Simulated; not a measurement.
# Charge state −1 of N_i (4-fold void) in Si3N4 (P6_3/m), part 2 of 2

One charge state (−1) of a self-interstitial in Si3N4 (P6_3/m), run in a cell of 126 host atoms with 1 N put in.

Plane-wave PAW DFT, PBEsol and r2SCAN; relaxation and single points of a defect supercell at fixed charge in a uniform background.

So far: The structure; Geometry, PBEsol.

## (2) Geometry, PBEsol (continued)

Level of this step: plane-wave PAW DFT, PBEsol; relaxation of all atoms of a defect supercell at fixed charge in a uniform background; PAW set soft_1.

Step by step (22 of 23):

```
step  energy less that of the first step (eV)  largest force component (eV/Å)
   1                                   0.0000                          4.1789
   2                                  -4.4453                          2.5816
   3                                  -7.1087                          0.7916
   4                                  -7.3443                          0.7671
   5                                  -7.6005                          0.7622
   6                                  -7.6360                          1.3645
   7                                  -7.6410                          1.4420
   8                                  -7.7521                          0.3246
   9                                  -7.7609                          0.1321
  10                                  -7.7615                          0.1187
  11                                  -7.7628                          0.0685
  13                                  -7.7737                          0.1854
  14                                  -7.8454                          0.5162
  15                                  -8.1970                          0.7633
  16                                  -8.0196                          3.4578
  17                                  -8.2629                          0.7595
  18                                  -8.3032                          0.3663
  19                                  -8.3144                          0.1776
  20                                  -8.3150                          0.2427
  21                                  -8.3227                          0.0402
  22                                  -8.3230                          0.0366
  23                                  -8.3232                          0.0130
```

Relaxation step 16 was tried and not accepted.

The atoms that moved most (Å, from the sites as typed, ahead of the random displacement, the mean shift of all atoms taken out):

```
atom      dx      dy      dz  length
N127   0.445   0.637  -0.153   0.792
 N29   0.416  -0.095  -0.184   0.465
 Si2  -0.152   0.241  -0.062   0.292
 Si5  -0.067  -0.210  -0.030   0.223
 N35  -0.041   0.047   0.166   0.177
N104   0.061  -0.100  -0.101   0.155
Si86   0.092  -0.089  -0.072   0.147
 N71   0.104   0.044   0.064   0.130
```

The largest force component ends at 0.0130 eV/Å, within the tolerance of 0.02 eV/Å. The energy fell by 8.32 eV, counted from the randomly displaced start.

Neighbours of N127 at the end:

```
atom  distance (Å)
 N35         1.594
 Si5         1.729
 Si2         2.013
 N29         2.364
Si11         2.520
Si47         2.558
 N71         2.578
 N25         2.796
 N38         2.819
```

Among the atoms that came to bonding distance: Si5–N127 1.73 Å (from 2.58); N35–N127 1.59 Å (from 2.21).

## (3) Single point

The relaxed structure is kept and the sampling changed to a 2×2×2 shifted mesh. This run also reports how far each state near the gap is spread.

The sampling is now a 2×2×2 shifted mesh.

File qm1.point/input.yaml:

```yaml
crystal:
  checkpoint: "../qm1.relax.run"
  host: checkpoint
total_charge: -1
basis:
  ecutwfc: 420
  xc_grid: 2
hamiltonian:
  xc: pbesol
  pseudopotentials: { kind: paw, paw: { folder: soft_1 }, xc_functional: pbe }
kpoints:
  mp_grid: { grid: [2, 2, 2], shift: [0.5, 0.5, 0.5] }
scf:
  occupations: { method: fermi_dirac, width: 0.01 }
  max_iter: 100
output:
  forces: true
  eigenvalues: true
  charged_corrections:
    epsilon: [4.29, 4.29, 4.37]
    static_epsilon: [8.29, 8.29, 8.25]
    defect_position: [0.353657, 0.639349, 0.218405]
  eigenstates: { localisation: true }
  populations: true
  band_densities: [{ bands: [v1, v1] }, { bands: [c1, c1] }]
  write_density: true
  write_potential: true
  volumetric_format: npy
  elf: true
checkpoint:
  read: "../qm1.relax.run"
  write: "../qm1.point.run"
  compress: false
  write_wavefunctions: false
  write_every: 100000
```

Command:

```sh
> dft run input.yaml --threads 4 --pin off --max-ram 15073MiB --backend cpu --events-out ev --progress --plain --runs-dir out
```

Numbers of over 12 decimals in the logs are rounded to 6 here.

Log:

```text
[...]
crystal.checkpoint: the structure is that of <dir>, a `relax` run, at its step 23: its result, under pbesol at a charge of -1 e; 127 atoms read, 0 with a starting moment; crystal.structure_sha256 for this input is
[...]
Crystal: 127 atoms, lattice volume = 1318.628 Å³
Basis set: ecut = 420 eV, 25805 PW (Γ), exchange–correlation on 180×180×120 points (8 copies of the dense FFT grid, shifted against one another)
Bands: 418, of which v1, the nominal top of the filled ones, is band 291 counted from 1 (290 counted from 0)
Symmetry: 1 space group operations
[...]
k-points: 4 of 8 (time reversal used)
[...]
iter 1 solved again at ethr=3.53e-8 eV; its pass at ethr=3.10e-3 eV (dr2=2.06e-4 eV) is discarded
[...]
SCF iter   4: F=-61328.412597 eV  HF=-61328.412597 eV  |F-HF|=7.71e-9  |Δ(HF+E_count)|=   2.98e-8  Δρ=1.37e-6  dr2=3.08e-8  ethr=1.72e-11  ⟨swp⟩=15.8  Hψ=11967  notcnv=0
SCF 1 converged in 4 iterations: F = -61328.412597 eV  dr2 = 3.08e-8
[...]
SCF converged after 4 iterations
Free energy (F): -61328.412597 eV
[...]
Internal energy: -61328.412597 eV  (E = F + TS)
E sigma→0 (E₀):  -61328.412597 eV
Fermi energy:    10.714138 eV
[...]
--- Forces (eV/Å), atoms counted from 1 ---
  atom   1  Si     0.00100739    -0.00053113    -0.00031055
  atom   2  Si    -0.00543542     0.00539866     0.00375760
  [... 2 atoms left out ...]
  atom   5  Si    -0.00324936     0.00278474    -0.00195723
  [... 1 atom left out ...]
  atom   7  Si     0.00047632    -0.00071476     0.00196144
  [... 3 atoms left out ...]
  atom  11  Si     0.00191241    -0.00022606    -0.00117583
  [... 13 atoms left out ...]
  atom  25  N     -0.00352014    -0.00031257    -0.00037391
  [... 3 atoms left out ...]
  atom  29  N      0.00561697    -0.00877743    -0.01381929
  [... 1 atom left out ...]
  atom  31  N      0.00146515     0.00001291     0.00148011
  [... 3 atoms left out ...]
  atom  35  N     -0.00238103     0.00597154    -0.00170430
  [... 35 atoms left out ...]
  atom  71  N      0.00294819    -0.00754962     0.00678969
  [... 55 atoms left out ...]
  atom 127  N     -0.00383176     0.00068535    -0.00355650
  max |Σ_I F_I| component: 8.62e-5 eV/Å
[...]
F Makov-Payne    = n/a  (the rows are of the electrons' constant alone; dft place-levels tells what screens the charge)
[...]
--- Band table (eV) ---
[...]
[... further k-points left out ...]
--- Löwdin populations: 127 sites ---
  site symbol       q [e]
     0     Si      2.6517
     1     Si      2.7017
  [... 2 atoms left out ...]
     4     Si      2.6632
  [... 1 atom left out ...]
     6     Si      2.6538
  [... 3 atoms left out ...]
    10     Si      2.6437
  [... 13 atoms left out ...]
    24      N      5.8897
  [... 3 atoms left out ...]
    28      N      5.9037
  [... 1 atom left out ...]
    30      N      5.9022
  [... 3 atoms left out ...]
    34      N      5.6107
  [... 35 atoms left out ...]
    70      N      5.8967
  [... 55 atoms left out ...]
   126      N      5.6567
  spilling = 0.014194 (of n_electrons = 582.000000)
--- Band densities, each state counted as filled ---
  window                                       electrons  max residual (eV)  cut levels
  bands: [v1, v1]                               2.000000             1.2e-9           0
  bands: [c1, c1]                               2.000000             1.4e-4           0
```

Wall time 3.8 min (4 threads of Arm Neoverse V2, shared host); peak memory 8.9 GiB; 15 min of CPU time.

Under PBEsol at a 2×2×2 shifted mesh the largest force component on this structure is 0.01 eV/Å.

States next to the filling edge at the first k-point, on the run's own zero (eigenstates.tsv). The participation number counts the atoms that a state is spread over, of 127; bands count from 0.

```
spin  band  energy (eV)  occupation  participation  largest share on  share
both   285        7.771        2.00           32.5               N22   0.08
both   286        7.867        2.00           45.4               N24   0.09
both   287        7.886        2.00           51.4               N61   0.05
both   288        8.115        2.00            6.8               N20   0.34
both   289        8.272        2.00            5.0              N127   0.42
both   290        8.813        2.00            4.4              N127   0.42
both   291       12.601        0.00           52.1              N127   0.08
both   292       12.672        0.00          100.4              N127   0.03
both   293       12.723        0.00          105.5              Si90   0.02
both   294       12.899        0.00           57.0              N127   0.08
both   295       12.991        0.00          100.6               Si9   0.02
```

Under PBEsol at the first k-point of a 2×2×2 shifted mesh, the highest filled state is spread over 4 of 127 atoms, and the lowest empty one, 3.79 eV above it, is spread over 52 of 127 atoms.

Löwdin populations of the atoms near the centre, and their excess over far atoms of the same element, which can also hold differences between inequivalent host sites (the log counts sites from 0):

```
atom  distance from the centre (Å)  electrons  excess
N127                          0.79      5.657  -0.249
 Si2                          1.95      2.702   0.052
 N25                          2.20      5.890  -0.016
 N35                          2.26      5.611  -0.295
 Si5                          2.43      2.663   0.014
 N29                          2.66      5.904  -0.002
 N71                          2.66      5.897  -0.009
Si11                          2.90      2.644  -0.006
```

Smooth density of the highest filled band in the ab plane at fractional z = 0.218, through the centre, with atoms of Si and N within 0.45 Å of it.

Ten steps, logarithmic in the rise over the least value, from '0' (0.0 Å⁻³) to '9' (1.0 Å⁻³), each cell a mean:
```
0000000000000000000000000000000000000
0000000000000000000000000000000000000
0000000000000000000000000000000000000
0000000000000000000010000000000000000
0000000010000000000012321000000000000
0000000000000123321256421000000000000
0000000000001357731354210000000000000
0000000000013689764100000000000000000
0000000000024566864200000000000000000
0000000000011125532000000000000000000
0000000000000012100000000000000000000
0000000011000000000000000000000000000
0000000021000000000001000000000000000
0000000100000000000000000000000000000
0000000000000000000000000000000000000
0000000000000000000000000000000000000
0000000000000000000000000000000000000
0000000000000000000000000000000000000
0000000000000000000000000000000000000
0000000000000000000000000000000000000
0000000000000000000000000000000000000
0000000000000000000000000000000000000
0000000000000000000000000000000000000
0000000000000000000000000100000000000
```
Columns run along a (13.2 Å), rows up along b (13.2 Å). Atoms in or near the plane, at fractional coordinates: Si at (0.02, 0.81), Si at (0.36, 0.50), Si at (0.69, 0.14), Si at (0.20, 0.22), Si at (0.53, 0.88), Si at (0.86, 0.55), Si at (0.12, 0.65), Si at (0.45, 0.32), Si at (0.79, 0.98), N at (0.00, 0.67), N at (0.33, 0.34), N at (0.67, 0.00), N at (0.21, 0.46), N at (0.55, 0.12) and more.

Smooth density of the lowest empty band in the ab plane at fractional z = 0.218, through the centre, with atoms of Si and N within 0.45 Å of it.

Ten steps, logarithmic in the rise over the least value, from '0' (0.00 Å⁻³) to '9' (0.26 Å⁻³), each cell a mean:
```
0000012332100011000011110000011110000
0000012221001111000123200111100000000
0100011110001111000232101222110000000
1100000000000000023442122222221001001
1000000012210000134431222223321021001
0000000001100000112541111223310110011
0000122100000014763331000112100000000
0001222100000037984122100000000000000
0001111100011344532232100000000000000
0000000000123331012221100110000000000
0000000000123321011110000110000001000
0011110011012210000000000000000000000
0112210232111110000011100000000000000
0122100110111100000001100000000000000
0111000000000000000000000000000000000
0000000000011100001100000000000000000
0000000000000000001100000000000111000
1111000000000000000000000000000010000
1110000011000000000000000000000000001
1000000110000000110000001100000000001
0000000000000011210110011111000011100
0000000121000111100100112221000011000
0000001110000011000000011210000000000
0000000122100000000000001100000100000
```
Columns run along a (13.2 Å), rows up along b (13.2 Å). Atoms in or near the plane, at fractional coordinates: Si at (0.02, 0.81), Si at (0.36, 0.50), Si at (0.69, 0.14), Si at (0.20, 0.22), Si at (0.53, 0.88), Si at (0.86, 0.55), Si at (0.12, 0.65), Si at (0.45, 0.32), Si at (0.79, 0.98), N at (0.00, 0.67), N at (0.33, 0.34), N at (0.67, 0.00), N at (0.21, 0.46), N at (0.55, 0.12) and more.

Valence density in the ab plane at fractional z = 0.218, through the centre, with atoms of Si and N within 0.45 Å of it. It is the smooth field of the valence electrons, not physical close to the nuclei.

Values in e/Å³, 13 rows by 16 columns, each cell a mean:
```
0.0 0.1 0.1 0.1 0.1 0.1 0.1 0.1 0.2 0.7 1.5 0.7 0.3 0.3 0.1 0.0
0.2 0.3 0.1 0.1 0.4 0.3 0.2 0.4 0.3 0.3 0.1 0.1 0.2 0.2 0.4 0.3
0.3 0.2 0.2 1.6 1.9 0.3 0.1 0.3 1.1 1.1 0.1 0.1 0.2 1.4 2.3 0.6
1.3 0.4 0.5 1.0 0.4 0.1 0.8 1.2 1.3 0.6 0.1 0.1 0.2 0.8 0.6 0.6
1.8 0.4 0.3 0.2 0.0 0.3 2.4 1.3 0.2 0.1 0.2 0.1 0.1 0.1 0.3 1.8
0.2 0.3 0.2 0.1 0.2 0.3 0.5 0.2 0.1 0.1 0.2 0.1 0.2 0.3 0.4 0.4
0.1 0.1 0.4 1.8 1.1 0.3 0.3 0.1 0.4 1.7 0.7 0.1 0.2 0.5 1.0 0.3
0.1 0.1 0.8 1.7 0.5 0.8 0.5 0.2 1.2 1.6 0.2 0.0 0.2 1.7 2.1 0.3
0.1 0.1 0.1 0.2 0.9 2.5 0.9 0.3 0.3 0.1 0.0 0.0 0.1 0.5 0.3 0.1
0.1 0.1 0.2 0.3 0.7 0.5 0.3 0.3 0.1 0.1 0.1 0.1 0.2 0.1 0.1 0.1
0.2 0.2 0.3 0.5 0.4 0.1 0.1 0.2 0.6 0.9 0.4 0.3 0.3 0.1 0.7 0.8
0.1 0.1 0.7 2.4 0.8 0.1 0.1 0.5 2.2 1.4 0.4 0.4 0.2 0.6 2.4 0.9
0.0 0.1 0.7 1.0 0.2 0.1 0.1 0.2 0.3 0.3 1.7 1.5 0.4 0.5 0.4 0.1
```
Columns run along a (13.2 Å), rows up along b (13.2 Å). Atoms in or near the plane, at fractional coordinates: Si at (0.02, 0.81), Si at (0.36, 0.50), Si at (0.69, 0.14), Si at (0.20, 0.22), Si at (0.53, 0.88), Si at (0.86, 0.55), Si at (0.12, 0.65), Si at (0.45, 0.32), Si at (0.79, 0.98), N at (0.00, 0.67), N at (0.33, 0.34), N at (0.67, 0.00), N at (0.21, 0.46), N at (0.55, 0.12) and more.

## (4) Single point on the relaxed structure, r2SCAN

r2SCAN on the same structure is run to see how far the result rests on the functional, though not on the errors that semilocal functionals share; the sampling changes too, to one point at (¼, ¼, ¼), so differences hold both changes. This run also reports how far each state near the gap is spread.

The sampling is now one point at (¼, ¼, ¼).

File qm1.r2scan/input.yaml:

```yaml
crystal:
  checkpoint: "../qm1.relax.run"
  host: checkpoint
total_charge: -1
basis:
  ecutwfc: 500
  xc_grid: 2
hamiltonian:
  xc: r2scan
  pseudopotentials: { kind: paw, paw: { folder: soft_1 } }
kpoints:
  mp_grid: { grid: [1, 1, 1], shift: [0.25, 0.25, 0.25] }
scf:
  occupations: { method: fermi_dirac, width: 0.01 }
  max_iter: 100
output:
  forces: true
  eigenvalues: true
  charged_corrections:
    epsilon: [4.29, 4.29, 4.37]
    static_epsilon: [8.29, 8.29, 8.25]
    defect_position: [0.353657, 0.639349, 0.218405]
  eigenstates: { localisation: true }
  populations: true
  band_densities: [{ bands: [v1, v1] }, { bands: [c1, c1] }]
  write_density: true
  write_potential: true
  volumetric_format: npy
  elf: true
checkpoint:
  write: "../qm1.r2scan.run"
  compress: false
  write_wavefunctions: false
  write_every: 100000
```

Log:

```text
[...]
Crystal: 127 atoms, lattice volume = 1318.628 Å³
Basis set: ecut = 500 eV, 33415 PW (Γ), exchange–correlation on 200×200×128 points (8 copies of the dense FFT grid, shifted against one another)
Bands: 418, of which v1, the nominal top of the filled ones, is band 291 counted from 1 (290 counted from 0)
Symmetry: 1 space group operations
[...]
k-points: 1
[...]
SCF iter   1: F=—  HF=-62819.559775 eV  |F-HF|=—  |Δ(HF+E_count)|=         —  Δρ=1.49e-1  dr2=3.08e2  dr2_τ=4.17e1  ethr=3.10e-3  ⟨swp⟩=6.0  Hψ=1896  notcnv=0  defer=50
[...]
SCF iter  11: F=-62747.270143 eV  HF=-62747.270143 eV  |F-HF|=6.30e-9  |Δ(HF+E_count)|=   2.27e-8  Δρ=9.18e-7  dr2=7.65e-9  dr2_τ=7.14e-10  ethr=1.72e-11  ⟨swp⟩=23.0  Hψ=4435  notcnv=0
SCF 1 converged in 11 iterations: F = -62747.270143 eV  dr2 = 7.65e-9
[...]
SCF converged after 11 iterations
[...]
[... 55 atoms left out ...]
  atom 127  N      0.07551229    -0.15737915    -0.22108064
  max |Σ_I F_I| component: 1.52e-3 eV/Å
[...]
--- Band table (eV) ---
[...]
--- Löwdin populations: 127 sites ---
  site symbol       q [e]
     0     Si      2.5646
     1     Si      2.6121
  [... 2 atoms left out ...]
     4     Si      2.5746
  [... 1 atom left out ...]
     6     Si      2.5668
  [... 3 atoms left out ...]
    10     Si      2.5527
  [... 13 atoms left out ...]
    24      N      5.9540
  [... 3 atoms left out ...]
    28      N      5.9684
  [... 1 atom left out ...]
    30      N      5.9659
  [... 3 atoms left out ...]
    34      N      5.6658
  [... 35 atoms left out ...]
    70      N      5.9612
  [... 55 atoms left out ...]
   126      N      5.6999
  spilling = 0.014356 (of n_electrons = 582.000000)
--- Band densities, each state counted as filled ---
  window                                       electrons  max residual (eV)  cut levels
  bands: [v1, v1]                               2.000000             2.2e-9           0
  bands: [c1, c1]                               2.000000             3.4e-4           0
[key lines of the parts left out:]
Free energy (F): -62747.270143 eV
Fermi energy:    10.946086 eV
```

Elapsed: 1.8 min, on 4 threads; peak memory 3.8 GiB.

Under r2SCAN at one point at (¼, ¼, ¼) the largest force component on this structure is 0.26 eV/Å, so it isn't at rest in these settings.

Under r2SCAN at one point at (¼, ¼, ¼), the highest filled state is spread over 4 of 127 atoms, and the lowest empty one, 4.44 eV above it, is spread over 26 of 127 atoms.

Smooth density of the highest filled band in the ab plane at fractional z = 0.218, through the centre, with atoms of Si and N within 0.45 Å of it.

Ten steps, logarithmic in the rise over the least value, from '0' (0.0 Å⁻³) to '9' (1.0 Å⁻³), each cell a mean:
```
0000000000000000000000000000000000000
0000000000000000000000000000000000000
0000000000000000000000000000000000000
0000000000000000000011000000000000000
0000000000000000000112321000000000000
0000000000000123321256421000000000000
0000000000001357741354210000000000000
0000000000013689764100000000000000000
0000000000024567864200000000000000000
0000000000011135532000000000000000000
0000000000000022100000000000000000000
0000000011000000000000000000000000000
0000000021000000000001000000000000000
0000000100000000000000000000000000000
0000000000000000000000000000000000000
0000000000000000000000000000000000000
0000000000000000000000000000000000000
0000000000000000000000000000000000000
0000000000000000000000000000000000000
0000000000000000000000000000000000000
0000000000000000000000000000000000000
0000000000000000000000000000000000000
0000000000000000000000000000000000000
0000000000000000000000000000000000000
```
Columns run along a (13.2 Å), rows up along b (13.2 Å). Atoms in or near the plane, at fractional coordinates: Si at (0.02, 0.81), Si at (0.36, 0.50), Si at (0.69, 0.14), Si at (0.20, 0.22), Si at (0.53, 0.88), Si at (0.86, 0.55), Si at (0.12, 0.65), Si at (0.45, 0.32), Si at (0.79, 0.98), N at (0.00, 0.67), N at (0.33, 0.34), N at (0.67, 0.00), N at (0.21, 0.46), N at (0.55, 0.12) and more.

From the caveats of place-levels on the PBEsol run of this state at a 2×2×2 shifted mesh, each cut to its opening words:

- charge −1: it parts from the run at its places by a charge that spreads by about 2.4 Å along one vector (2 Å or more is wide), by its potential at epsilon [4.29, 4.29, [...]

## (5) Outcome

```
charge                                                                     : −1
total moment                                                               : none, the run has no spin polarisation
energy gained in the first finished relaxation of this state as set up     : 8.32 eV, from the start as set up
largest displacement from the places given at the start (PBEsol)           : 0.79 Å
neighbours of N127 (PBEsol)                                                : N 1.59, Si 1.73, Si 2.01, N 2.36, Si 2.52, Si 2.56, N 2.58 Å
highest filled state at the first k-point (PBEsol, 2×2×2 shifted mesh)     : spread over 4 of 127 atoms
lowest empty state at the first k-point (PBEsol, 2×2×2 shifted mesh)       : 3.79 eV above it, spread over 52 of 127 atoms
highest filled state at the first k-point (r2SCAN, one point at (¼, ¼, ¼)) : spread over 4 of 127 atoms
lowest empty state at the first k-point (r2SCAN, one point at (¼, ¼, ¼))   : 4.44 eV above it, spread over 26 of 127 atoms
```

At charge −1 the cell relaxes by 8.32 eV from its start (a figure that depends in part on that start) in its first finished relaxation; after the last one (PBEsol) atoms stand up to 0.79 Å from the places given at the start; at the first k-point (PBEsol, 2×2×2 shifted mesh) the highest filled state is spread over 4 of 127 atoms and the lowest empty one lies 3.79 eV above it. place-levels (PBEsol) holds charge −1 at 0 μB (lowest) and 2 μB (0.91 eV over the lowest), and puts (0/−1) at 1.22 eV and (−1/−2) at 2.70 eV (no change of the lowest state) above the valence top, with a gap of 4.19 eV. The energy fell by 8.323 eV from the randomly displaced start; against the sites as typed, N127 ends farthest off, by 0.79 Å, once the mean shift is taken out. N127 ends 0.79 Å from where it was put, so the defect's name tells the start alone. Against a neutral run at the same places, place-levels reads the difference in charge as wide (2.43 Å where it is widest against the cell, wide from 1.98 Å); the carrier so read can be that of either run. Limits (PBEsol results): the images are only 8.7 Å apart; PBEsol makes the gap too small and tends to spread out bound carriers.

[Logs are printed without paths, hosts, clocks, repeated set-up lines and the standing remarks that a program may print on its own settings, such as how far it seeks lower states.]

[Hosts, paths, dates, database ids (printed as entryN), source tags and the programs' standing remarks are cut or masked in the printed files.]

[A defect's name tells the site on which it was built; relaxed atoms can leave that site.]

[For some hosts the program warned that the k-mesh of the response run may be too coarse for force constants and the static dielectric constant; such warnings are not shown here.]
